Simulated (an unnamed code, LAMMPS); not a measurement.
# Liquid K2CO3 at 1100 K (96 atoms): from LDA to hybrid functionals

Wanted: a ladder of functionals for liquid K2CO3 at 1100 K (96 atoms) at one geometry.

Program: the unnamed code. Level of theory: Kohn-Sham DFT, PBE, PAW (set soft_2), plane waves. Results are calculated unless marked as measured.

## (1) The starting structure

The cell holds 96 atoms: 16 C, 48 O and 32 K. Cell: a = 12.395 Å, b = 12.395 Å, c = 12.395 Å, α = 90.0°, β = 90.0°, γ = 90.0°. 32 K+, 16 CO3 2- placed at random, at 1.93 g/cm³; overlaps pushed apart, then 10 ps at 1500 K with harmonic planar carbonate ions with charges +1 on C and -1 on O; Joung-Cheatham ions (J. Phys. Chem. B 112, 9020 (2008)); charges of ions scaled by 0.8. Snapshot after 20 ps at 1100 K and fixed volume.

Before any run, some limits are plain. The starting topology of bonds comes from the classical model, and needn't be the one that DFT or experiment would give. Sampling is at Γ alone, for a cell whose shortest periodic width is 12 Å.

## (2) The classical run that made the cell

A classical potential makes the cell.

This step: classical MD, harmonic planar carbonate ions with charges +1 on C and -1 on O; Joung-Cheatham ions (J. Phys. Chem. B 112, 9020 (2008)); charges of ions scaled by 0.8 (LAMMPS 22 Jul 2025 - Update 4).

in.lmp reads:

```
# liquid K2CO3
units real
atom_style full
boundary p p p
bond_style harmonic
angle_style harmonic
dihedral_style opls
improper_style harmonic
special_bonds lj 0 0 0.5 coul 0 0 0.75
read_data data.lmp
neigh_modify delay 0 every 1 check yes one 4000
comm_modify cutoff 12.0
timestep 0.5
thermo_style custom step time temp pe press density
thermo_modify norm yes
# push overlapping molecules apart
pair_style soft 2.6
pair_coeff * * 0.0
variable a equal ramp(1,60)
fix ad all adapt 1 pair soft a * * v_a
velocity all create 1500 655522 mom yes dist gaussian
fix lim all nve/limit 0.03
fix lan all langevin 1500 1500 50 655523 zero yes
thermo 1000
run 3000 post no
unfix ad
pair_style lj/cut/coul/long 9.0
pair_modify mix arithmetic tail yes
pair_coeff 1 1 0.0860 3.4000   # C
pair_coeff 2 2 0.1553 3.1660   # O
pair_coeff 3 3 0.4297 2.8384   # K
kspace_style pppm 1.0e-4
thermo 100
minimize 1e-5 1e-3 300 3000
# [... 15 lines left out ...]
compute msd all msd com yes
thermo 5000
fix md all nvt temp 1100 1100 100
run 20000 post no
print "== T1100: mean square displacement over the hold $(c_msd[4]:%.2f) A^2"
unfix md
uncompute msd
write_dump all custom T1100.dump id type xs ys zs modify sort id
```

Started as:

```sh
lmp -in in.lmp -log none -nocite
```

Numbers of over 12 decimals in the logs are rounded to 6 here.

Log:

```text
LAMMPS (22 Jul 2025 - Update 4)
Reading data file ...
  orthogonal box = (0 0 0) to (12.39543 12.39543 12.39543)
  96 atoms
  orthogonal box = (0 0 0) to (12.39543 12.39543 12.39543)
  48 bonds
  48 angles
  16 impropers
   Step          Time           Temp          PotEng         Press         Density
         0   0              1500           0.007995009    10403.849      1.9279988
      1000   500            1474.9362      2.3044585      15801.547      1.9279988
      2000   1000           1357.6626      2.3944881      16651.02       1.9279988
      3000   1500           1451.9648      2.555485       25352.417      1.9279988
[... 28 lines left out ...]
   Step          Time           Temp          PotEng         Press         Density
[... 4 lines left out ...]
   Step          Time           Temp          PotEng         Press         Density
[... 2 lines left out ...]
     25000   24000          1191.1303     -48.002579     -6337.6168      1.9279988
     30000   29000          1155.5182     -48.142823      424.4576       1.9279988
     35000   34000          1124.047      -47.723646      1817.286       1.9279988
     37000   36000          1177.1578     -47.946737     -4396.3411      1.9279988
== T1100: mean square displacement over the hold 12.90 A^2
```

The input also reads data.lmp (atoms, bonds and types; not printed here).

## (3) Plane-wave single point

This run is the reference for what follows, at a cutoff of 420 eV.

input.yaml reads:

```yaml
crystal:
  lattice:
    - [12.39543, 0.0, 0.0]
    - [0.0, 12.39543, 0.0]
    - [0.0, 0.0, 12.39543]
  atoms:
    - { symbol: C, position: [0.17879, 0.8411, 0.14311] }
    - { symbol: O, position: [0.15141, 0.89133, 0.22278] }
    - { symbol: O, position: [0.23005, 0.88646, 0.06712] }
    - { symbol: O, position: [0.14131, 0.75285, 0.12522] }
    - { symbol: C, position: [0.71419, 0.18077, 0.75498] }
    - { symbol: O, position: [0.78119, 0.16004, 0.8273] }
    - { symbol: O, position: [0.74221, 0.14222, 0.66556] }
    - { symbol: O, position: [0.61564, 0.19524, 0.76776] }
    - { symbol: C, position: [0.59086, 0.55137, 0.50294] }
    - { symbol: O, position: [0.64563, 0.5107, 0.42535] }
    - { symbol: O, position: [0.49796, 0.56286, 0.50264] }
    - { symbol: O, position: [0.63798, 0.60716, 0.56967] }
    - { symbol: C, position: [0.51939, 0.15608, 0.13513] }
    - { symbol: O, position: [0.43875, 0.10917, 0.07935] }
    - { symbol: O, position: [0.61685, 0.12468, 0.1524] }
    - { symbol: O, position: [0.49434, 0.24468, 0.18254] }
    - { symbol: C, position: [0.16542, 0.28205, 0.07196] }
    - { symbol: O, position: [0.20556, 0.34908, 0.13863] }
    - { symbol: O, position: [0.08558, 0.21867, 0.10961] }
    - { symbol: O, position: [0.20781, 0.26771, 0.97547] }
    - { symbol: C, position: [0.80784, 0.90326, 0.05174] }
    - { symbol: O, position: [0.79262, 0.88794, 0.94669] }
    - { symbol: O, position: [0.83215, 0.81189, 0.09455] }
    - { symbol: O, position: [0.83547, 0.9873, 0.08597] }
    - { symbol: C, position: [0.0964, 0.98015, 0.74757] }
    - { symbol: O, position: [0.16594, 0.97923, 0.67673] }
    - { symbol: O, position: [0.04271, 0.89365, 0.7785] }
    - { symbol: O, position: [0.10361, 0.05478, 0.81848] }
    - { symbol: C, position: [0.15727, 0.2199, 0.45866] }
    - { symbol: O, position: [0.25885, 0.19935, 0.4788] }
    - { symbol: O, position: [0.10047, 0.17055, 0.38779] }
    - { symbol: O, position: [0.11271, 0.29422, 0.51291] }
    - { symbol: C, position: [0.15131, 0.54271, 0.44355] }
    - { symbol: O, position: [0.03647, 0.54643, 0.41855] }
    - { symbol: O, position: [0.21291, 0.4693, 0.41154] }
    - { symbol: O, position: [0.20401, 0.6295, 0.47864] }
    - { symbol: C, position: [0.84526, 0.48399, 0.14396] }
    - { symbol: O, position: [0.82645, 0.38476, 0.11493] }
    - { symbol: O, position: [0.94255, 0.50693, 0.13837] }
    - { symbol: O, position: [0.78698, 0.55286, 0.1749] }
    - { symbol: C, position: [0.21573, 0.54632, 0.78508] }
    - { symbol: O, position: [0.14769, 0.59001, 0.84876] }
    - { symbol: O, position: [0.2072, 0.44825, 0.75354] }
    - { symbol: O, position: [0.28305, 0.59693, 0.74606] }
    - { symbol: C, position: [0.49174, 0.90658, 0.79722] }
    - { symbol: O, position: [0.40463, 0.93343, 0.74391] }
    - { symbol: O, position: [0.46985, 0.88056, 0.89592] }
    - { symbol: O, position: [0.57281, 0.86674, 0.74855] }
    - { symbol: C, position: [0.48342, 0.92247, 0.3518] }
    - { symbol: O, position: [0.4108, 0.9549, 0.28764] }
    - { symbol: O, position: [0.58368, 0.9018, 0.31964] }
    - { symbol: O, position: [0.45689, 0.88485, 0.44608] }
    - { symbol: C, position: [0.828, 0.52862, 0.79483] }
    - { symbol: O, position: [0.89406, 0.44035, 0.80542] }
    - { symbol: O, position: [0.75677, 0.5365, 0.86122] }
    - { symbol: O, position: [0.87961, 0.5981, 0.74445] }
    - { symbol: C, position: [0.47715, 0.60099, 0.12034] }
    - { symbol: O, position: [0.5184, 0.69324, 0.13496] }
    - { symbol: O, position: [0.38889, 0.55604, 0.15969] }
    - { symbol: O, position: [0.5231, 0.55021, 0.0393] }
    - { symbol: C, position: [0.9175, 0.84504, 0.46505] }
    - { symbol: O, position: [0.90066, 0.9423, 0.49994] }
    - { symbol: O, position: [0.00993, 0.79736, 0.45387] }
    - { symbol: O, position: [0.83014, 0.80099, 0.42579] }
    - { symbol: K, position: [0.96252, 0.72338, 0.24682] }
    - { symbol: K, position: [0.9333, 0.22191, 0.96706] }
    - { symbol: K, position: [0.61694, 0.40927, 0.23007] }
    - { symbol: K, position: [0.96969, 0.70315, 0.93574] }
    - { symbol: K, position: [0.24433, 0.80933, 0.83823] }
    - { symbol: K, position: [0.5559, 0.6181, 0.78234] }
    - { symbol: K, position: [0.31033, 0.04771, 0.94074] }
    - { symbol: K, position: [0.07055, 0.68905, 0.61721] }
    - { symbol: K, position: [0.01991, 0.95318, 0.98995] }
    - { symbol: K, position: [0.69334, 0.69539, 0.99564] }
    - { symbol: K, position: [0.49561, 0.90122, 0.09905] }
    - { symbol: K, position: [0.74818, 0.04812, 0.2876] }
    - { symbol: K, position: [0.25899, 0.10939, 0.20531] }
    - { symbol: K, position: [0.33281, 0.74923, 0.28634] }
    [... 12 atom lines left out ...]
    - { symbol: K, position: [0.9554, 0.26895, 0.63711] }
    - { symbol: K, position: [0.82924, 0.92928, 0.71507] }
    - { symbol: K, position: [0.65917, 0.87566, 0.5395] }
    - { symbol: K, position: [0.0117, 0.35615, 0.29017] }
    - { symbol: K, position: [0.66916, 0.69338, 0.32308] }
    - { symbol: K, position: [0.36276, 0.37883, 0.2874] }
kpoints:
  mp_grid: { grid: [1, 1, 1] }
hamiltonian:
  xc: pbe
scf:
  occupations: { method: fixed }
output:
  forces: true
  stress: true
  populations: true
  dos:
    method: { smearing: { sigma: 0.08 } }
    de: 0.1
    projected: { site_lists: { C: [C], K: [K], O: [O] } }
  eigenvalues: true
  write_density: true
  write_potential: true
  volumetric_format: npy
```

Started as:

```sh
dft run input.yaml --threads 6 --pin off --max-ram 102400MiB --backend cuda --events-out ev --progress --plain --runs-dir out
```

Log:

```text
Engine: dft, x86_64-unknown-linux-gnu
Pseudopotentials: kind: paw
Pseudopotential: C, paw, valence charge 4, recommended cutoff 420 eV (normal), C.paw
Pseudopotential: O, paw, valence charge 6, recommended cutoff 420 eV (normal), O.paw
Pseudopotential: K, paw, valence charge 9, recommended cutoff 420 eV (normal), K.paw
[... 5 lines on functional and potentials left out ...]
device memory: the entry about to start is reckoned to put 5.0 GiB on a device that reports 78.6 GiB free
GPU FFT provider: cuFFT
GPU libraries: cuBLAS 13.8.2, cuFFT 12.4.0, cuSOLVER 12.3.4
Crystal: 96 atoms, lattice volume = 1904.517 Å³
Basis set: ecut = 420 eV, 37385 PW (Γ), exchange–correlation on 180×180×180 points (8 copies of the dense FFT grid, shifted against one another)
Bands: 416, of which v1, the nominal top of the filled ones, is band 320 counted from 1 (319 counted from 0)
Symmetry: 1 space group operations
Space group: P1 (ITA 1), of the structure as read, at distance tolerance 1.2e-4 Å
k-points: 1
[... 7 lines on functional and potentials left out ...]
Initial density: superposition of atomic densities (neutral atoms: chi_scale 0, normalization atom), corrected by the library's trained network
Initial wavefunctions: pseudopotential atomic-orbital guess
GPU buffer pool allocated for 729000 grid points (all kernels)
GPU transforms: local potential and band sums: pruned to the plane-wave sphere, on 81×81×81
Functional: x = pbe(κ = 0.804, μ = 0.219515), c = pbe(β = 0.066725)
SCF iter   1: F=—  HF=-80489.583578 eV  |F-HF|=—  |Δ(HF+E_count)|=         —  Δρ=2.53e-3  dr2=2.10e-1  ethr=1.77e-3  ⟨swp⟩=5.0  Hψ=1472  notcnv=0  defer=94
preconditioner: auto → Resta (q_TF=auto, 2.275 Å⁻¹)  ε∞=2.8  [insulator: Δε(μ)=1.606 eV  Ē_g=15.097 eV  n_scr=388 (ndim 8)  ℏωp=20.3 eV  f_vac=0.237  ε∞_Penn≈2.8]
SCF iter   2: F=—  HF=-80489.567954 eV  |F-HF|=—  |Δ(HF+E_count)|=   1.56e-2  Δρ=1.35e-3  dr2=4.67e-2  ethr=3.28e-5  ⟨swp⟩=2.0  Hψ=761  notcnv=0  defer=94
SCF iter   3: F=—  HF=-80489.575173 eV  |F-HF|=—  |Δ(HF+E_count)|=   7.22e-3  Δρ=6.07e-4  dr2=1.72e-2  ethr=7.30e-6  ⟨swp⟩=3.0  Hψ=608  notcnv=0  defer=94
SCF iter   4: F=—  HF=-80489.577822 eV  |F-HF|=—  |Δ(HF+E_count)|=   2.65e-3  Δρ=3.21e-4  dr2=2.73e-3  ethr=2.69e-6  ⟨swp⟩=3.0  Hψ=606  notcnv=0  defer=94
SCF iter   5: F=—  HF=-80489.577370 eV  |F-HF|=—  |Δ(HF+E_count)|=   4.52e-4  Δρ=1.67e-4  dr2=5.01e-4  ethr=4.26e-7  ⟨swp⟩=2.0  Hψ=763  notcnv=0  defer=94
SCF iter   6: F=—  HF=-80489.577528 eV  |F-HF|=—  |Δ(HF+E_count)|=   1.58e-4  Δρ=6.33e-5  dr2=7.54e-5  ethr=7.83e-8  ⟨swp⟩=3.0  Hψ=695  notcnv=0  defer=94
SCF iter   7: F=—  HF=-80489.581684 eV  |F-HF|=—  |Δ(HF+E_count)|=   4.16e-3  Δρ=2.73e-5  dr2=1.39e-5  ethr=1.18e-8  ⟨swp⟩=3.0  Hψ=692  notcnv=0  defer=94
SCF iter   8: F=—  HF=-80489.581687 eV  |F-HF|=—  |Δ(HF+E_count)|=   2.51e-6  Δρ=1.01e-5  dr2=2.34e-6  ethr=2.18e-9  ⟨swp⟩=3.0  Hψ=695  notcnv=0  defer=94
SCF iter   9: F=—  HF=-80489.581688 eV  |F-HF|=—  |Δ(HF+E_count)|=   1.67e-6  Δρ=3.41e-6  dr2=3.14e-7  ethr=3.65e-10  ⟨swp⟩=2.0  Hψ=604  notcnv=0  defer=94
SCF iter  10: F=-80489.581689 eV  HF=-80489.581689 eV  |F-HF|=2.70e-8  |Δ(HF+E_count)|=   2.88e-7  Δρ=2.17e-6  dr2=8.70e-8  ethr=1.56e-11  ⟨swp⟩=22.0  Hψ=4143  notcnv=0
SCF 1 converged in 10 iterations: F = -80489.581689 eV  dr2 = 8.70e-8
  greatest PAW one-centre occupation: 0.988 electrons in one spin orbital (limit 2), on the K atom at site 80 (counted from 0), in its partial waves of l = 0
WARN: The input density's exchange-correlation potential varies sharply where the density is thin. Do not read a vacuum level from v_tot or v_xc, or from such a field of the output density. On a cell that repeats whose density bears no net charge and no dipole along the vacuum's axis use v_es (v_loc + v_h of the components); [...]
SCF converged after 10 iterations
Free energy (F): -80489.581689 eV
Harris-Foulkes:  -80489.581689 eV  (|F-HF|=2.70e-8)
Internal energy: -80489.581689 eV  (E = F + TS)
E sigma→0 (E₀):  -80489.581689 eV
Fermi energy:    3.856551 eV
--- Per-component energies (eV) ---
  E_band       = -5472.019091
  E_kinetic    = 18076.165724
  E_local      = -54113.055890  (includes V_loc(G=0)·N_el)
  E_nonlocal   = 3162.289758
  E_hartree    = 20465.055090
  E_xc         = -8647.039093
  E_vxc        = -10759.679277  (∫ρ·V_xc dr)
  E_paw        = -34213.939587  (= ΣΔE_a)
  E_vpaw       = -2767.962840  (= ΣTr[D̂ρ^β])
  E_aug_tail   = 0.119104  (compensation charges beyond the density's cutoff)
  E_ewald      = -25219.176795
  E_smearing   = -0.000000  (= −TS)
  E_closure    = 0.000000  (closes the sum)
  Σ components = -80489.581689   (vs F -80489.581689, Δ=0.00e0)
--- Forces (eV/Å), atoms counted from 1 ---
  atom   1  C      0.41710976     2.15547741    -3.19133241
  atom   2  O     -1.21207265     3.57018997     5.83018166
  atom   3  O      2.34359645     2.01885008    -2.24745372
  atom   4  O     -2.31725097    -7.29258526    -0.78549846
  atom   5  C     -0.24824494    -3.68674630    -1.55015805
  atom   6  O      2.40819665     1.37060758     4.84269663
  atom   7  O      1.52070331    -0.22229091    -5.26954235
  atom   8  O     -3.90071045     2.49897311     1.82845227
  atom   9  C      6.42393257     0.31079570    -2.36014577
  atom  10  O      0.99888505    -2.17240506    -1.73230878
  atom  11  O    -12.38338409    -0.87698796    -1.02085848
  atom  12  O      4.64484263     2.98208313     5.31029025
  atom  13  C     -1.94467652     1.13350156     1.01776025
  atom  14  O      2.64146243    -0.17331484     0.28518878
[...]
atom  95  K      0.01013459     0.15510346    -0.45469163
  atom  96  K     -0.29678313    -0.02265405    -0.12203428
  max |Σ_I F_I| component: 1.70e-4 eV/Å
--- Stress (GPa, compression-positive) ---
        3.483818       0.423421      -1.016433
        0.423421       3.929017       1.131651
       -1.016434       1.131652       2.880616
  P = ⅓ Tr σ = 3.4312 GPa (34.312 kbar)
--- Band table (eV) ---
  k-point 0: bands = ["-28.1485", "-28.1124", "-27.7020", "-27.5287", [... 400 levels ...], "9.9583", "9.9860", "10.0014", "10.0365", "10.0760", "10.0804", "10.0981", "10.1147", "10.1597", "10.1783", "10.1850", "10.2476"]
--- Löwdin populations: 96 sites ---
  site symbol       q [e]
     0      C      3.3376
     1      O      6.6509
     2      O      6.6922
[...]
95      K      8.1613
  spilling = 0.008449 (of n_electrons = 640.000000)
```

Run time: 3.1 s. Hardware: 1 × NVIDIA H100 80GB HBM3 with 6 threads of AMD EPYC 7R13 (Zen 3), shared host; peak memory 1.3 GiB.

In the SCF lines HF is the Harris–Foulkes energy and dr2 the Hartree energy of the density residual, in eV; the loop may stop once dr2 is under the threshold and the program's other checks hold. Hψ counts applications of the Hamiltonian.

That memory is the host's; the program planned up to 5 GiB on the GPU.

The program notes that the exchange-correlation potential is rough where the density is thin.

Read from the output:

- free energy: -80489.5817 eV
- free energy per atom: -838.4331 eV/atom
- SCF cycles: 10
- pressure: 3.431 GPa
- r.m.s. force component: 2.28 eV/Å
- longest force: 13.71 eV/Å
- Fermi energy: 3.857 eV
- gap (highest filled to lowest empty level): 1.312 eV
- spilling of the projection: 0.008449

The r.m.s. force component of 2.3 eV/Å and the pressure of 3.4 GPa set the scale for the differences below.

(Continued in part 2 of 4.)

[Logs are printed without paths, hosts, clocks, repeated set-up lines and the standing remarks that a program may print on its own settings, such as how far it seeks lower states.]

[Hosts, paths, dates, database ids (printed as entryN), source tags and the programs' standing remarks are cut or masked in the printed files.]
